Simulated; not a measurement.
## V_Li in LiTaF6 (R-3), charge +1

How does the lattice of LiTaF6 (R-3) respond to V_Li at charge +1, and which states lie at the filling edge? The model is a cell of 64 host atoms with 1 Li taken out.

Method: plane-wave PAW DFT, PBEsol; relaxation and single points of a defect supercell at fixed charge in a uniform background.

### 1. Starting point

The cell holds 63 atoms: 7 Li, 8 Ta and 48 F. Its edges and angles: a = 11.134 Å, b = 11.134 Å, c = 11.134 Å, α = 60.0°, β = 60.0°, γ = 60.0°. It derives from LiTaF6 (space group R-3). Nearest the centre at fractional (0.250, 0.750, 0.750): F30 at 2.03 Å, F31 at 2.03 Å, F28 at 2.03 Å, F29 at 2.03 Å, F26 at 2.03 Å, F27 at 2.03 Å, Ta49 at 3.94 Å, Ta2 at 3.94 Å. The cell carries charge +1.

Coordinates:

```xyz
63
Lattice="5.5634 3.2120 9.0934 -5.5634 3.2120 9.0934 0.0000 -6.4240 9.0934" Properties=species:S:1:pos:R:3 pbc="T T T"
Li    0.0000    0.0000    6.8200
Ta    0.0000    0.0000    0.0000
F     1.4170   -0.8578    7.9924
F    -1.4514   -0.7983    7.9924
F     0.0343    1.6561    7.9924
F    -1.4170    0.8578    5.6477
F     1.4514    0.7983    5.6477
F    -0.0343   -1.6561    5.6477
Li    0.0000   -3.2120   11.3667
Ta    0.0000   -3.2120    4.5467
F     1.4170   -4.0698   12.5391
F    -1.4514   -4.0103   12.5391
F     0.0343   -1.5559   12.5391
F    -1.4170   -2.3542   10.1944
F     1.4514   -2.4137   10.1944
F    -0.0343   -4.8681   10.1944
Li   -2.7817    1.6060   11.3667
Ta   -2.7817    1.6060    4.5467
F    -1.3646    0.7482   12.5391
F    -4.2331    0.8077   12.5391
F    -2.7474    3.2621   12.5391
F    -4.1987    2.4638   10.1944
F    -1.3303    2.4043   10.1944
F    -2.8160   -0.0501   10.1944
Ta   -2.7817   -1.6060    9.0934
F    -1.3646   -2.4638   17.0858
F    -4.2331   -2.4043   17.0858
F    -2.7474    0.0501   17.0858
F    -4.1987   -0.7482   14.7411
F    -1.3303   -0.8077   14.7411
F    -2.8160   -3.2621   14.7411
Li    2.7817    1.6060   11.3667
Ta    2.7817    1.6060    4.5467
F     4.1987    0.7482   12.5391
F     1.3303    0.8077   12.5391
F     2.8160    3.2621   12.5391
F     1.3646    2.4638   10.1944
F     4.2331    2.4043   10.1944
F     2.7474   -0.0501   10.1944
Li    2.7817   -1.6060   15.9134
Ta    2.7817   -1.6060    9.0934
F     4.1987   -2.4638   17.0858
F     1.3303   -2.4043   17.0858
F     2.8160    0.0501   17.0858
F     1.3646   -0.7482   14.7411
F     4.2331   -0.8077   14.7411
F     2.7474   -3.2621   14.7411
Li    0.0000    3.2120   15.9134
Ta    0.0000    3.2120    9.0934
F     1.4170    2.3542   17.0858
F    -1.4514    2.4137   17.0858
F     0.0343    4.8681   17.0858
F    -1.4170    4.0698   14.7411
F     1.4514    4.0103   14.7411
F    -0.0343    1.5559   14.7411
Li    0.0000    0.0000   20.4601
Ta    0.0000    0.0000   13.6401
F     1.4170   -0.8578   21.6325
F    -1.4514   -0.7983   21.6325
F     0.0343    1.6561   21.6325
F    -1.4170    0.8578   19.2878
F     1.4514    0.7983   19.2878
F    -0.0343   -1.6561   19.2878
```

The host's dielectric constants go in as inputs: 2.05 for the electrons alone, 6.02 with the ions, computed on the host (DFPT, PBEsol).

The cell's shortest repeat is 11.1 Å.

The total moment is held at 2 μB.

### 2. Relaxing the atoms, PBEsol

Each atom starts 0.05 Å or so off its site in a random direction: a symmetric start keeps its symmetry, and would miss off-centre moves and Jahn–Teller distortions. Forces are taken at the zone centre alone. The cell holds 1 electron fewer than the neutral one, with a uniform background that keeps it neutral on the whole. The moment is locked at 2 μB to get this spin state; other moments, where tried, are runs of their own.

Input file qp1_M2.relax/input.yaml:

```yaml
crystal:
  lattice:
    - [2.78168807, 1.60600837, 4.54669953]
    - [-2.78168807, 1.60600837, 4.54669953]
    - [0.0, -3.21201669, 4.54669955]
  atoms:
    - { symbol: Li, position: [0.5, 0.5, 0.5] }
    - { symbol: Ta, position: [0.0, 0.0, 0.0] }
    - { symbol: F, position: [0.75164076, 0.24222292, 0.76398312] }
    - { symbol: F, position: [0.24222292, 0.76398312, 0.75164076] }
    - { symbol: F, position: [0.76398312, 0.75164076, 0.24222292] }
    - { symbol: F, position: [0.24835924, 0.75777708, 0.23601688] }
    - { symbol: F, position: [0.75777708, 0.23601688, 0.24835924] }
    - { symbol: F, position: [0.23601688, 0.24835924, 0.75777708] }
  supercell: [2, 2, 2]
  defects: [{ vacancy: 24 }]
total_charge: 1
basis:
  ecutwfc: 420
  xc_grid: 2
hamiltonian:
  xc: pbesol
kpoints:
  mp_grid: { grid: [1, 1, 1] }
magnetization:
  spin_polarized: true
  initial_magnetization: 2
  spin_locking: { lock_magnetization: hard }
scf:
  occupations: { method: fixed }
  max_iter: 100
output:
  forces: true
  charged_corrections: { epsilon: 2.05, static_epsilon: 6.02 }
relax:
  f_tol: 0.02
  max_steps: 80
  random_displacement: { amplitude: 0.05, seed: 4431 }
checkpoint:
  write: "../qp1_M2.relax.run"
  compress: false
  write_wavefunctions: true
  write_every: 100000
```

The run is started by

```bash
> dft run input.yaml --threads 4 --pin off --max-ram 6594MiB --backend cpu --events-out ev --progress --plain --runs-dir out
```

Numbers of over 12 decimals in the logs are rounded to 6 here.

Output:

```text
[... repeated set-up lines and file paths are left out, and long positions are rounded to six places ...]
Engine: dft, aarch64-unknown-linux-gnu
Pseudopotentials: kind: paw
Pseudopotential: Li, paw, valence charge 3, recommended cutoff 420 eV (normal), Li.paw
Pseudopotential: Ta, paw, valence charge 13, recommended cutoff 420 eV (normal), Ta.paw
Pseudopotential: F, paw, valence charge 7, recommended cutoff 420 eV (normal), F.paw
Functional definition: PBEsol
  exchange = pbesol_x
  correlation = pbesol_c
Crystal: 63 atoms, lattice volume = 974.976 Å³
Basis set: ecut = 420 eV, 19063 PW (Γ), exchange–correlation on 150×150×150 points (8 copies of the dense FFT grid, shifted against one another)
Bands: 294, of which v1, the nominal top of the filled ones, is band 230 counted from 1 (229 counted from 0)
Symmetry: 1 space group operations
k-points: 1
Non-local potential: Li, projectors of the file, l = 0: 3, l = 1: 2, l = 2: 1
Non-local potential: Ta, projectors of the file, l = 0: 3, l = 1: 2, l = 2: 2, l = 3: 1
Non-local potential: F, projectors of the file, l = 0: 2, l = 1: 2, l = 2: 1
PAW form: soft (Blöchl's): semilocal exchange-correlation on the pseudo side does not see the compensation charge
PAW frozen core: Ta, regenerated for the run's functional, and the local potential with it (the file was generated under x = pbe(κ = 0.804, μ = 0.219515), c = pbe(β = 0.066725))
PAW frozen core: F, regenerated for the run's functional, and the local potential with it (the file was generated under x = pbe(κ = 0.804, μ = 0.219515), c = pbe(β = 0.066725))
PAW one-centre angular grid: Li, 110 points (default); XC on 64 Gauss nodes
PAW one-centre angular grid: Ta, 590 points (default); XC on 64 Gauss nodes
PAW one-centre angular grid: F, 110 points (default); XC on 64 Gauss nodes
Initial density: superposition of atomic densities (chi_scale 0.1, normalization cell, long waves kept (reshape's long-wave potential 0.23 eV rms))
Starting moments: Σ|m| = 2 μB on 63 of 63 sites
Initial wavefunctions: pseudopotential atomic-orbital guess
Functional: x = pbesol(κ = 0.804, μ = 0.123457), c = pbesol(β = 0.046)
SCF iter   1: F=—  HF=-118377.598334 eV  |F-HF|=—  |Δ(HF+E_count)|=         —  Δρ=5.25e-2 (↑3.54e-2 ↓5.25e-2)  dr2=1.05e2  dr2_m=2.49e0  M=2.000 μB ∫|m|=2.173 μB  β_m=0.30  ethr=3.10e-3  ⟨swp⟩=5.0  Hψ=1770  notcnv=0  defer=110
preconditioner: auto → Resta (q_TF=auto, 2.407 Å⁻¹)  ε∞=3.6  [insulator: Δε(μ)=0.268 eV  Ē_g=14.480 eV  n_scr=258 (ndim 8)  ℏωp=23.2 eV  f_vac=0.211  ε∞_Penn≈3.6]
spin=Collinear: Resta preconditioning applied to the charge; magnetization (m = ρ↑ − ρ↓) channel mixes plain (no charge-response kernel on spin).
SCF iter   2: F=—  HF=-118363.866396 eV  |F-HF|=—  |Δ(HF+E_count)|=    1.37e1  Δρ=2.96e-2 (↑2.01e-2 ↓2.96e-2)  dr2=2.21e1  dr2_m=7.64e-1  M=2.000 μB ∫|m|=2.195 μB  β_m=0.32  ethr=3.10e-3  ⟨swp⟩=3.0  Hψ=1204  notcnv=0  defer=123
SCF iter   3: F=—  HF=-118359.919396 eV  |F-HF|=—  |Δ(HF+E_count)|=    3.95e0  Δρ=2.59e-2 (↑1.22e-2 ↓2.59e-2)  dr2=1.38e1  dr2_m=1.15e0  M=2.000 μB ∫|m|=2.230 μB  β_m=0.42  ethr=3.10e-3  ⟨swp⟩=2.0  Hψ=977  notcnv=0  defer=123
SCF iter   4: F=—  HF=-118359.739310 eV  |F-HF|=—  |Δ(HF+E_count)|=   1.80e-1  Δρ=3.62e-2 (↑1.01e-2 ↓3.62e-2)  dr2=2.10e1  dr2_m=2.18e0  M=2.000 μB ∫|m|=2.283 μB  β_m=0.36  ethr=3.01e-3  ⟨swp⟩=2.5  Hψ=1011  notcnv=0  defer=121
SCF iter   5: F=—  HF=-118358.807821 eV  |F-HF|=—  |Δ(HF+E_count)|=   9.31e-1  Δρ=2.04e-2 (↑5.12e-3 ↓2.04e-2)  dr2=6.20e0  dr2_m=7.38e-1  M=2.000 μB ∫|m|=2.289 μB  β_m=0.35  ethr=3.01e-3  ⟨swp⟩=2.5  Hψ=1175  notcnv=0  defer=115
SCF iter   6: F=—  HF=-118358.452490 eV  |F-HF|=—  |Δ(HF+E_count)|=   3.55e-1  Δρ=2.61e-2 (↑3.47e-3 ↓2.61e-2)  dr2=1.02e1  dr2_m=1.45e0  M=2.000 μB ∫|m|=2.374 μB  β_m=0.31  ethr=1.35e-3  ⟨swp⟩=2.0  Hψ=716  notcnv=0  defer=122
SCF iter   7: F=—  HF=-118358.195140 eV  |F-HF|=—  |Δ(HF+E_count)|=   2.57e-1  Δρ=1.51e-2 (↑3.54e-3 ↓1.51e-2)  dr2=3.31e0  dr2_m=4.67e-1  M=2.000 μB ∫|m|=2.309 μB  β_m=0.30  ethr=1.35e-3  ⟨swp⟩=1.5  Hψ=543  notcnv=0  defer=118
SCF iter   8: F=—  HF=-118358.175520 eV  |F-HF|=—  |Δ(HF+E_count)|=   1.96e-2  Δρ=1.98e-2 (↑3.19e-3 ↓1.98e-2)  dr2=5.47e0  dr2_m=7.37e-1  M=2.000 μB ∫|m|=2.319 μB  β_m=0.29  ethr=7.19e-4  ⟨swp⟩=1.5  Hψ=470  notcnv=0  defer=119
SCF iter   9: F=—  HF=-118358.042261 eV  |F-HF|=—  |Δ(HF+E_count)|=   1.33e-1  Δρ=1.79e-2 (↑2.32e-3 ↓1.79e-2)  dr2=4.65e0  dr2_m=7.14e-1  M=2.000 μB ∫|m|=2.350 μB  β_m=0.28  ethr=7.19e-4  ⟨swp⟩=2.5  Hψ=809  notcnv=0  defer=116
SCF iter  10: F=—  HF=-118357.964293 eV  |F-HF|=—  |Δ(HF+E_count)|=   7.80e-2  Δρ=7.97e-3 (↑2.11e-3 ↓7.97e-3)  dr2=8.64e-1  dr2_m=1.51e-1  M=2.000 μB ∫|m|=2.280 μB  β_m=0.23  ethr=7.19e-4  ⟨swp⟩=1.0  Hψ=554  notcnv=0  defer=111
SCF iter  11: F=—  HF=-118357.986187 eV  |F-HF|=—  |Δ(HF+E_count)|=   2.19e-2  Δρ=1.12e-2 (↑1.58e-3 ↓1.12e-2)  dr2=1.59e0  dr2_m=2.57e-1  M=2.000 μB ∫|m|=2.298 μB  β_m=0.24  ethr=1.88e-4  ⟨swp⟩=2.0  Hψ=483  notcnv=0  defer=124
SCF iter  12: F=—  HF=-118357.981138 eV  |F-HF|=—  |Δ(HF+E_count)|=   5.05e-3  Δρ=9.91e-3 (↑9.75e-4 ↓9.91e-3)  dr2=9.56e-1  dr2_m=2.08e-1  M=2.000 μB ∫|m|=2.311 μB  β_m=0.33  ethr=1.88e-4  ⟨swp⟩=1.5  Hψ=543  notcnv=0  defer=122
SCF iter  13: F=—  HF=-118357.985622 eV  |F-HF|=—  |Δ(HF+E_count)|=   4.48e-3  Δρ=7.02e-3 (↑8.01e-4 ↓7.02e-3)  dr2=4.80e-1  dr2_m=1.02e-1  M=2.000 μB ∫|m|=2.289 μB  β_m=0.27  ethr=1.88e-4  ⟨swp⟩=1.5  Hψ=478  notcnv=0  defer=118
SCF iter  14: F=—  HF=-118358.004256 eV  |F-HF|=—  |Δ(HF+E_count)|=   1.86e-2  Δρ=9.76e-3 (↑7.54e-4 ↓9.76e-3)  dr2=1.10e0  dr2_m=2.02e-1  M=2.000 μB ∫|m|=2.322 μB  β_m=0.19  ethr=1.04e-4  ⟨swp⟩=2.0  Hψ=554  notcnv=0  defer=121
SCF iter  15: F=—  HF=-118357.991756 eV  |F-HF|=—  |Δ(HF+E_count)|=   1.25e-2  Δρ=8.30e-3 (↑5.56e-4 ↓8.30e-3)  dr2=6.85e-1  dr2_m=1.50e-1  M=2.000 μB ∫|m|=2.300 μB  β_m=0.21  ethr=1.04e-4  ⟨swp⟩=1.5  Hψ=479  notcnv=0  defer=116
SCF iter  16: F=—  HF=-118357.995594 eV  |F-HF|=—  |Δ(HF+E_count)|=   3.84e-3  Δρ=6.84e-3 (↑4.87e-4 ↓6.84e-3)  dr2=4.28e-1  dr2_m=1.02e-1  M=2.000 μB ∫|m|=2.310 μB  β_m=0.17  ethr=1.04e-4  ⟨swp⟩=1.5  Hψ=479  notcnv=0  defer=116
SCF iter  17: F=—  HF=-118358.017919 eV  |F-HF|=—  |Δ(HF+E_count)|=   2.23e-2  Δρ=1.43e-2 (↑4.89e-4 ↓1.43e-2)  dr2=2.68e0  dr2_m=4.43e-1  M=2.000 μB ∫|m|=2.345 μB  β_m=0.11  ethr=9.30e-5  ⟨swp⟩=1.5  Hψ=480  notcnv=0  defer=114  recentre
SCF iter  18: F=—  HF=-118357.991623 eV  |F-HF|=—  |Δ(HF+E_count)|=   2.63e-2  Δρ=5.21e-3 (↑3.71e-4 ↓5.21e-3)  dr2=2.19e-1  dr2_m=6.11e-2  M=2.000 μB ∫|m|=2.294 μB  β_m=0.04  ethr=9.30e-5  ⟨swp⟩=1.0  Hψ=543  notcnv=0  defer=112
[...]
SCF iter  21: F=—  HF=-118358.970587 eV  |F-HF|=—  |Δ(HF+E_count)|=   4.35e-8  Δρ=1.00e-5 (↑3.97e-6 ↓1.00e-5)  dr2=1.31e-6  dr2_m=2.41e-7  M=2.000 μB ∫|m|=2.285 μB  β_m=0.16  ethr=5.83e-10  ⟨swp⟩=1.0  Hψ=494  notcnv=0  defer=94
SCF iter  22: F=—  HF=-118358.970587 eV  |F-HF|=—  |Δ(HF+E_count)|=   5.59e-8  Δρ=3.06e-5 (↑2.05e-6 ↓3.06e-5)  dr2=8.76e-6  dr2_m=2.06e-6  M=2.000 μB ∫|m|=2.285 μB  β_m=0.11  ethr=2.85e-10  ⟨swp⟩=1.0  Hψ=494  notcnv=0  defer=94  recentre
SCF iter  23: F=—  HF=-118358.970587 eV  |F-HF|=—  |Δ(HF+E_count)|=   9.33e-9  Δρ=1.79e-5 (↑1.37e-6 ↓1.79e-5)  dr2=3.26e-6  dr2_m=7.11e-7  M=2.000 μB ∫|m|=2.285 μB  β_m=0.08  ethr=2.85e-10  ⟨swp⟩=1.0  Hψ=494  notcnv=0  defer=94
SCF iter  24: F=—  HF=-118358.970587 eV  |F-HF|=—  |Δ(HF+E_count)|=   1.12e-8  Δρ=2.40e-5 (↑9.59e-7 ↓2.40e-5)  dr2=5.35e-6  dr2_m=1.28e-6  M=2.000 μB ∫|m|=2.285 μB  β_m=0.05  ethr=2.85e-10  ⟨swp⟩=1.0  Hψ=494  notcnv=0  defer=94
SCF iter  25: F=—  HF=-118358.970587 eV  |F-HF|=—  |Δ(HF+E_count)|=   1.70e-8  Δρ=8.53e-6 (↑8.49e-7 ↓8.53e-6)  dr2=6.82e-7  dr2_m=1.61e-7  M=2.000 μB ∫|m|=2.285 μB  β_m=0.11  ethr=2.85e-10  ⟨swp⟩=1.0  Hψ=494  notcnv=0  defer=94
SCF iter  26: F=—  HF=-118358.970587 eV  |F-HF|=—  |Δ(HF+E_count)|=  2.18e-10  Δρ=5.38e-6 (↑6.24e-7 ↓5.38e-6)  dr2=2.55e-7  dr2_m=6.60e-8  M=2.000 μB ∫|m|=2.285 μB  β_m=0.11  ethr=1.48e-10  ⟨swp⟩=1.0  Hψ=494  notcnv=0  defer=94
iter 27 did not close the SCF: its close was put off for a magnetic moment that had not settled (scf_convergence_deferred on its scf_iter line)
SCF iter  27: F=-118358.970587 eV  HF=-118358.970587 eV  |F-HF|=1.19e-8  |Δ(HF+E_count)|=  2.91e-11  Δρ=1.59e-6 (↑4.57e-7 ↓1.59e-6)  dr2=2.24e-8  dr2_m=5.76e-9  M=2.000 μB ∫|m|=2.285 μB  β_m=0.12  ethr=2.17e-11  ⟨swp⟩=1.0  Hψ=1090  notcnv=0
SCF iter  28: F=—  HF=-118358.970587 eV  |F-HF|=—  |Δ(HF+E_count)|=   2.79e-9  Δρ=4.96e-6 (↑3.82e-7 ↓4.96e-6)  dr2=2.19e-7  dr2_m=5.50e-8  M=2.000 μB ∫|m|=2.285 μB  β_m=0.09  ethr=4.87e-12  ⟨swp⟩=1.0  Hψ=494  notcnv=0  defer=94  recentre
iter 29 did not close the SCF: its close was put off for a magnetic moment that had not settled (scf_convergence_deferred on its scf_iter line)
SCF iter  29: F=-118358.970587 eV  HF=-118358.970587 eV  |F-HF|=2.30e-8  |Δ(HF+E_count)|=   1.47e-9  Δρ=1.74e-6 (↑2.91e-7 ↓1.74e-6)  dr2=2.81e-8  dr2_m=6.86e-9  M=2.000 μB ∫|m|=2.285 μB  β_m=0.09  ethr=4.87e-12  ⟨swp⟩=2.0  Hψ=1129  notcnv=0
iter 30 did not close the SCF: its close was put off for a magnetic moment that had not settled (scf_convergence_deferred on its scf_iter line)
SCF iter  30: F=-118358.970587 eV  HF=-118358.970587 eV  |F-HF|=1.86e-8  |Δ(HF+E_count)|=  2.91e-11  Δρ=1.57e-6 (↑2.38e-7 ↓1.57e-6)  dr2=2.28e-8  dr2_m=5.62e-9  M=2.000 μB ∫|m|=2.285 μB  β_m=0.10  ethr=4.87e-12  ⟨swp⟩=1.0  Hψ=1090  notcnv=0
SCF iter  31: F=-118358.970587 eV  HF=-118358.970587 eV  |F-HF|=5.68e-10  |Δ(HF+E_count)|=  4.37e-11  Δρ=3.71e-7 (↑1.15e-7 ↓3.71e-7)  dr2=1.01e-9  dr2_m=3.43e-10  M=2.000 μB ∫|m|=2.285 μB  ethr=4.87e-12  ⟨swp⟩=1.0  Hψ=1090  notcnv=0
SCF 5 converged in 31 iterations: F = -118358.970587 eV  dr2 = 1.01e-9
relax step   5: F+E_penalty+E_count = -118358.97058721 eV  Δ(F+E_penalty+E_count) = -4.134e-4 eV  max|allowed force component| = 6.485e-3 eV/Å  Δτ_max = 0.0084 Å  (31 SCF iters, accepted)
NSCF: frozen V_eff on 1 k-points
the band table was solved once a step of the walk had ended and its energy, with any forces and stress, was formed, with the checks that follow a solve (2465 applications of the Hamiltonian). They found nothing against the state; [...]
SCF converged after 31 iterations
Stability checked in part: among states of this total moment the steps that led to this state did not find it unstable. No probe was made; neither looks for a lower state of another moment (fixed_total_moment; see scf.lower_state_search)
Magnetization: 2.0000 μB (231.0000 up, 229.0000 down)
Absolute magnetization: 2.2851 μB (∫|ρ↑−ρ↓|, with the PAW one-centre terms)
Spin contamination: 0.0015 ħ² per cell (⟨S²⟩ above its minimum at these occupations)
Per-site moments (μB) at R_I (Å): [(-0.000257143, 0.835233), (-0.00578238, 0.773440), (0.037939, 0.787779), [... 60 left out ...]
Free energy (F): -118358.970587 eV
Harris-Foulkes:  -118358.970587 eV  (|F-HF|=5.68e-10)
Internal energy: -118358.970587 eV  (E = F + TS)
E sigma→0 (E₀):  -118358.970587 eV
Fermi energy:    -1.116370 (↑ -1.150815, ↓ -1.116370) eV
--- Per-component energies (eV) ---
  E_band       = -6062.233937
  E_kinetic    = 12882.410848
  E_local      = -47602.451961  (includes V_loc(G=0)·N_el)
  E_nonlocal   = 3442.495248
  E_hartree    = 17950.240910
  E_xc         = -5537.723938
  E_vxc        = -6530.501721  (∫ρ·V_xc dr)
  E_paw        = -75607.600968  (= ΣΔE_a)
  E_vpaw       = -4154.766786  (= ΣTr[D̂ρ^β])
  E_aug_tail   = 0.098994  (compensation charges beyond the density's cutoff)
  E_ewald      = -23890.186138
  E_core_change = 3.746418  (= ΣΔE_core)
  E_smearing   = -0.000000  (= −TS)
  E_closure    = 0.000000  (closes the sum)
  E_deformation_potential = 9.666168  (in the stress; not in F)
  Σ components = -118358.970587   (vs F -118358.970587, Δ=0.00e0)
--- Forces (eV/Å), atoms counted from 1 ---
  atom   1  Li     0.00018994    -0.00027289     0.00025254
  atom   2  Ta     0.00360629     0.00488112    -0.00276158
  [... 23 atoms left out ...]
  atom  26  F      0.00136352     0.00026903     0.00070928
  atom  27  F     -0.00190825    -0.00228618     0.00104850
  atom  28  F     -0.00058156     0.00197820     0.00172001
  atom  29  F     -0.00187394     0.00085968    -0.00094595
  atom  30  F      0.00171662     0.00156768    -0.00245854
  atom  31  F      0.00129790    -0.00106003    -0.00043297
  [... 9 atoms left out ...]
  atom  41  Ta    -0.00187365    -0.00648503    -0.00293410
  [... 7 atoms left out ...]
  atom  49  Ta    -0.00559218     0.00118009    -0.00612985
  [... 7 atoms left out ...]
  atom  57  Ta    -0.00388203    -0.00551813     0.00486095
  [... 6 atoms left out ...]
  max |Σ_I F_I| component: 9.18e-6 eV/Å
--- Charged-cell corrections in eV (Makov–Payne, q = +1.000 e, ε = 6.020) ---
  F (periodic)     = -118358.970587  (uncorrected; the corrections below are reported, never added to it)
  E_corr1          = +0.348364  (monopole, q²α_M/2εL)
  F Makov-Payne    = -118358.622223  (F + E_corr1; no measured alignment; for a localised charge, not one spread in a band: unchecked)
  no potential alignment in this run, which stands beside a crystal: run the host's input off dft write-host-input, and read the two finished runs by dft place-levels (neither reads a slab, a wire or a sheet, whose cell leaves a vacuum)
--- Band table (eV) ---
  k-point 0 ↑: bands = ["-67.2664", "-67.2664", "-67.2664", "-67.2663", [... 286 left out ...] "12.2440", "12.2445", "12.2486", "12.3986"]
  k-point 0 ↓: bands = ["-67.2728", "-67.2728", "-67.2728", "-67.2727", [... 286 left out ...] "12.2635", "12.2640", "12.2645", "12.4198"]
--- Relaxed structure (5 steps of the walk, 5 accepted, 0 SCFs on fresh bases) ---
  F+E_penalty+E_count = -118358.97058721 eV   max|allowed force component| = 6.485e-3 eV/Å
  atoms:
    - { symbol: Li, position: [0.249989, 0.250570, 0.249292] }
    - { symbol: Ta, position: [0.000366, 0.000302, -0.001183] }
    [... 23 atoms left out ...]
    - { symbol: F, position: [0.377588, 0.619796, 0.883177] }
    - { symbol: F, position: [0.119620, 0.884087, 0.876827] }
    - { symbol: F, position: [0.383531, 0.877889, 0.619033] }
    - { symbol: F, position: [0.122448, 0.881133, 0.615743] }
    - { symbol: F, position: [0.380405, 0.617109, 0.621894] }
    - { symbol: F, position: [0.116179, 0.623145, 0.879832] }
    [... 9 atoms left out ...]
    - { symbol: Ta, position: [0.499640, -2.4241520546808282e-5, 0.499785] }
    [... 7 atoms left out ...]
    - { symbol: Ta, position: [0.499684, 0.500723, -0.000738] }
    [... 7 atoms left out ...]
    - { symbol: Ta, position: [0.499521, 0.500880, 0.499909] }
    [... 6 atoms left out ...]
```

Wall time 4.9 min (4 threads of Arm Neoverse V2, shared host); peak memory 1.9 GiB.

The steps of the relaxation:

```
step  energy less that of the first step (eV)  largest force component (eV/Å)
   1                                   0.0000                          2.2269
   2                                  -0.7980                          0.9520
   3                                  -0.9632                          0.1047
   4                                  -0.9706                          0.0257
   5                                  -0.9710                          0.0065
```

The atoms that moved most (Å, from the sites as typed, ahead of the random displacement, the mean shift of all atoms taken out):

```
atom      dx      dy      dz  length
 F43   0.024  -0.016   0.013   0.031
 F63   0.025  -0.007   0.015   0.030
 F46  -0.022   0.016  -0.011   0.030
 F12   0.009  -0.025  -0.012   0.030
  F6  -0.005  -0.027  -0.008   0.029
 F52  -0.026  -0.010   0.010   0.029
 F26   0.020  -0.012   0.016   0.028
 F55   0.024   0.010  -0.010   0.028
```

The largest force component ends at 0.0065 eV/Å, within the tolerance of 0.02 eV/Å. The energy fell by 0.97 eV, counted from the randomly displaced start.

The atoms nearest to the centre after the run:

```
atom  distance (Å)
 F31         2.052
 F26         2.053
 F27         2.054
 F30         2.054
 F28         2.058
 F29         2.061
Ta18         3.926
Ta49         3.927
 Ta2         3.928
Ta57         3.929
Ta41         3.932
Ta10         3.935
```

(Part 1 of 2 ends here.)

[Logs are printed without paths, hosts, clocks, repeated set-up lines and the standing remarks that a program may print on its own settings, such as how far it seeks lower states.]

[Hosts, paths, dates, database ids (printed as entryN), source tags and the programs' standing remarks are cut or masked in the printed files.]

[A defect's name tells the site on which it was built; relaxed atoms can leave that site.]

[For some hosts the program warned that the k-mesh of the response run may be too coarse for force constants and the static dielectric constant; such warnings are not shown here.]
